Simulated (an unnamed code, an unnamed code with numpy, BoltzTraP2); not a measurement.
# Band extrema and thermoelectric coefficients of RbHoSe2, part 4 of 4

Aim: where do the bands of RbHoSe2 have their extrema, how heavy are electrons and holes, and what Seebeck coefficient follows?

unnamed code; DFT PBEsol+U, scalar-relativistic, plane waves, PAW.

So far, gap on the ground-state mesh (eV): step 2 (a first look on a coarse mesh) 1.55; step 3 (relaxing the structure) 1.61; step 5 (band mesh and path) 1.61; step 6 (curvature at the band edges) 1.61.

In doubt: a part-filled 4f shell, where there is one, can sit in one of many states (steps 2, 3, 4, 5, 6), so energies may not be the lowest and differences between runs may mislead.

## (8) The same bands in BoltzTraP2

A public code on the same bands checks the own sums.

This step: DFT PBEsol+U, scalar-relativistic, plane waves, PAW; rigid bands, constant relaxation time (BoltzTraP2 26.3.1).

On the command line:

```console
> btp2 -vv -n 2 interpolate -m 5 -e -0.1 -E 0.1 boltztrap.boltztrap
> btp2 -vv -n 2 integrate interpolation.bt2 250:800:250
```

Numbers of over 12 decimals in the logs are rounded to 6 here.

Output:

```text
[... loader messages cut ...]
INFO    │ successfully loaded a VASP calculation
INFO    │ Fermi energy: 0.314274
INFO    │ Number of independent second-order linear response tensors: 2
INFO    │ Nvalence (before BANDANA) = 62.0
INFO    │ BANDANA output
INFO    │ 28 0.189323 0.220374 True
INFO    │ 29 0.199143 0.227165 True
INFO    │ 30 0.220032 0.272019 True
INFO    │ 31 0.227286 0.284765 True
INFO    │ 32 0.234213 0.284765 True
INFO    │ 33 0.345961 0.400363 True
INFO    │ 34 0.389295 0.439470 True
INFO    │ 35 0.390935 0.450386 True
INFO    │ 36 0.393304 0.486208 True
INFO    │ 65 0.191402 0.223361 True
INFO    │ 66 0.201599 0.229804 True
INFO    │ 67 0.221752 0.266000 True
INFO    │ 68 0.228989 0.279821 True
INFO    │ 69 0.235369
```

The job ended after 8.5 s (2 threads of AMD EPYC 9R45, shared host; peak memory 3.8 GiB).

Resolved: 1.6 or more steps of the interpolation mesh to the thermal or Fermi wavevector, and some 400 points in the thermal shell; interpolated between the rows of .condtens and .halltens to the stated doping; y agrees with x. Transport, by row:

| T (K) | doping (cm^-3, + holes) | mu - E_VBM (eV) | S x (uV/K) | S z (uV/K) | sigma/tau x (1/(Ω m s)) | sigma/tau z (1/(Ω m s)) | kappa_e/tau x (W/(m K s)) | kappa_e/tau z (W/(m K s)) | R_H xyz, B along z (cm³/C) | resolved by the mesh |
| --- | --- | --- | --- | --- | --- | --- | --- | --- | --- | --- |
| 250 | -1.00e21 | 1.578 | -291 | -315.5 | 6.19e17 | 6.12e16 | 2.32e12 | 5.37e11 | -0.00693 | yes |
| 250 | -3.00e20 | 1.55 | -393.6 | -406.5 | 1.87e17 | 1.92e16 | 6.91e11 | 1.63e11 | -0.02 | yes |
| 250 | -1.00e20 | 1.526 | -487.9 | -497.6 | 6.26e16 | 6.51e15 | 2.29e11 | 5.44e10 | -0.0575 | yes |
| 250 | -3.00e19 | 1.5 | -591.5 | -600.1 | 1.88e16 | 1.96e15 | 6.87e10 | 1.63e10 | -0.189 | yes |
| 250 | -1.00e19 | 1.476 | -686.2 | -694.3 | 6.27e15 | 6.55e14 | 2.29e10 | 5.41e9 | -0.563 | yes |
| 250 | -1.00e18 | 1.427 | -884.4 | -891.4 | 6.27e14 | 6.55e13 | 2.26e9 | 5.27e8 | -5.52 | yes |
| 250 | 1.00e18 | 0.0528 | 442.4 | 414.5 | 6.49e16 | 1.02e16 | 3.23e11 | 4.00e10 | 9.53 | yes |
| 250 | 1.00e19 | -0.0017 | 248.7 | 223.7 | 6.45e17 | 9.73e16 | 3.43e12 | 3.86e11 | 0.944 | yes |
| 250 | 3.00e19 | -0.0351 | 171.8 | 141 | 1.86e18 | 2.65e17 | 1.06e13 | 1.09e12 | 0.307 | yes |
| 250 | 1.00e20 | -0.0881 | 104.9 | 64.4 | 6.01e18 | 6.59e17 | 3.40e13 | 3.13e12 | 0.0861 | yes |
| 250 | 3.00e20 | -0.162 | 65.2 | 35 | 1.68e19 | 1.11e18 | 9.10e13 | 6.56e12 | 0.0272 | yes |
| 250 | 1.00e21 | -0.2899 | 25.7 | 69.3 | 4.23e19 | 1.95e18 | 2.44e14 | 1.97e13 | 0.00852 | yes |
| 500 | -1.00e21 | 1.518 | -338 | -422.5 | 5.84e17 | 9.96e16 | 3.73e12 | 1.05e12 | -0.0612 | yes |
| 500 | -3.00e20 | 1.464 | -442 | -525.8 | 1.76e17 | 2.94e16 | 1.11e12 | 3.15e11 | -0.195 | yes |
| 500 | -1.00e20 | 1.416 | -536.8 | -620.2 | 5.86e16 | 9.77e15 | 3.67e11 | 1.05e11 | -0.578 | yes |
| 500 | -3.00e19 | 1.364 | -640.5 | -723.8 | 1.76e16 | 2.92e15 | 1.10e11 | 3.13e10 | -1.92 | yes |
| 500 | -1.00e19 | 1.317 | -735.1 | -818.2 | 5.87e15 | 9.74e14 | 3.62e10 | 1.03e10 | -5.74 | yes |
| 500 | -1.00e18 | 1.218 | -932.7 | -1015 | 5.86e14 | 9.71e13 | 3.45e9 | 9.70e8 | -57.1 | yes |
| 500 | 1.00e18 | 0.161 | 557.1 | 509.6 | 5.88e16 | 6.80e15 | 5.97e11 | 5.67e10 | 8.97 | yes |
| 500 | 1.00e19 | 0.0593 | 361.5 | 313.9 | 5.84e17 | 6.60e16 | 5.96e12 | 5.69e11 | 0.893 | yes |
| 500 | 3.00e19 | 0.0065 | 272.5 | 224.8 | 1.73e18 | 1.86e17 | 1.77e13 | 1.70e12 | 0.295 | yes |
| 500 | 1.00e20 | -0.0618 | 184.6 | 140.1 | 5.56e18 | 5.10e17 | 5.67e13 | 5.70e12 | 0.0863 | yes |
| 500 | 3.00e20 | -0.145 | 117.3 | 99.5 | 1.54e19 | 1.06e18 | 1.56e14 | 1.74e13 | 0.0283 | yes |
| 500 | 1.00e21 | -0.2779 | 59.6 | 152.1 | 3.96e19 | 2.94e18 | 4.35e14 | 5.56e13 | 0.00874 | yes |
| 750 | -1.00e21 | 1.452 | -371.5 | -449.7 | 5.90e17 | 1.49e17 | 7.93e12 | 2.28e12 | -0.129 | yes |
| 750 | -3.00e20 | 1.372 | -475.4 | -554.2 | 1.77e17 | 4.39e16 | 2.34e12 | 6.73e11 | -0.418 | yes |
| 750 | -1.00e20 | 1.3 | -570 | -649 | 5.91e16 | 1.46e16 | 7.75e11 | 2.23e11 | -1.25 | yes |
| 750 | -3.00e19 | 1.222 | -673.7 | -752.7 | 1.77e16 | 4.36e15 | 2.31e11 | 6.66e10 | -4.14 | yes |
| 750 | -1.00e19 | 1.151 | -768.2 | -847.2 | 5.91e15 | 1.45e15 | 7.61e10 | 2.20e10 | -12.4 | yes |
| 750 | -1.00e18 | 1.002 | -962.5 | -1043 | 5.90e14 | 1.45e14 | 9.74e9 | 2.38e9 | -123 | yes |
| 750 | 1.00e18 | 0.2944 | 624.3 | 607.5 | 5.21e16 | 5.06e15 | 7.32e11 | 1.16e11 | 8.98 | yes |
| 750 | 1.00e19 | 0.144 | 427.1 | 411.9 | 5.19e17 | 4.98e16 | 7.31e12 | 1.16e12 | 0.897 | yes |
| 750 | 3.00e19 | 0.0696 | 335.1 | 323.2 | 1.54e18 | 1.45e17 | 2.17e13 | 3.50e12 | 0.298 | yes |
| 750 | 1.00e20 | -0.0191 | 239.2 | 239.8 | 4.98e18 | 4.38e17 | 7.05e13 | 1.16e13 | 0.0888 | yes |
| 750 | 3.00e20 | -0.116 | 161 | 197.7 | 1.38e19 | 1.11e18 | 1.99e14 | 3.35e13 | 0.0295 | yes |
| 750 | 1.00e21 | -0.2575 | 93.2 | 193.1 | 3.66e19 | 3.77e18 | 5.86e14 | 8.36e13 | 0.00906 | yes |

## (9) Results

```
gap                                                      : 1.606 eV, indirect
valence-band maximum                                     : Γ
conduction-band minimum                                  : L
electron masses (mₑ)                                     : 13.7, 39, 43.3
electron valleys                                         : 3
hole masses along [100], from the top branch down (mₑ)   : 0.639, 0.166
hole masses along [001], from the top branch down (mₑ)   : 2.04, 2.04
Seebeck coefficient at 300 K, n-type 1e19 cm⁻³ (x, y, z) : -702, -702, -746 µV/K
Seebeck coefficient at 300 K, p-type 1e19 cm⁻³ (x, y, z) : 278, 278, 245 µV/K
```

What this shows: RbHoSe2 has an indirect gap of 1.61 eV at this level, from Γ to L, with conductivity masses of 25 mₑ (from the curvature) for electrons and 0.61 mₑ (thermal average) for holes. The thermal electron mass at 300 K is 65 mₑ, far from the curvature value, so the band is not a simple parabola over kT or further valleys take part. The conduction valley is strongly anisotropic: its heaviest mass is 3.2 times its lightest. A second conduction valley lies only 0.066 eV higher, within a few kT at 300 K, so it holds a share of the electrons that grows with its mass, and the mass of the lowest valley alone does not describe them. At 1e20 cm⁻³ and 300 K the power factor over τ is larger for holes, by a factor of 5.6; equal relaxation times are assumed, which favours heavy bands. At low doping and high temperature, carriers excited across this gap cut the Seebeck coefficient and raise the Lorenz number. Between 1e17 and 1e18 cm⁻³ the Seebeck coefficient of holes falls by 198 µV/K, the (k/e) ln 10 = 198 µV/K a decade of a non-degenerate gas. At 300 K and 1e18 cm⁻³ the electrons give a Lorenz number of 1.41e-8 V²/K², against 1.86e-8 for one parabolic band: bands that are flat along one direction or narrow against kT pull it down (1.49e-8 in two dimensions). Semilocal functionals usually give gaps that are too small, and light masses that are too light along with them. Spin–orbit coupling is left out, which can shift and split bands of the heavier elements. The magnetic state is the one reached from the typed moments and may not be the lowest. The strained cells run in the unnamed code gave a negative elastic constant or turned metallic, so no strain derivatives are taken from them. The cell carries a net moment that comes from the starting order; the ground state may order otherwise, with other bands. With a net moment the two band edges can belong to opposite spins, so this gap need not be an optical one.

[Launcher and loader lines and one remark on files are left out of these logs.]

[Logs are printed without paths, hosts, clocks, repeated set-up lines and the standing remarks that a program may print on its own settings, such as how far it seeks lower states.]

[Hosts, paths, dates, database ids (printed as entryN), source tags and the programs' standing remarks are cut or masked in the printed files.]
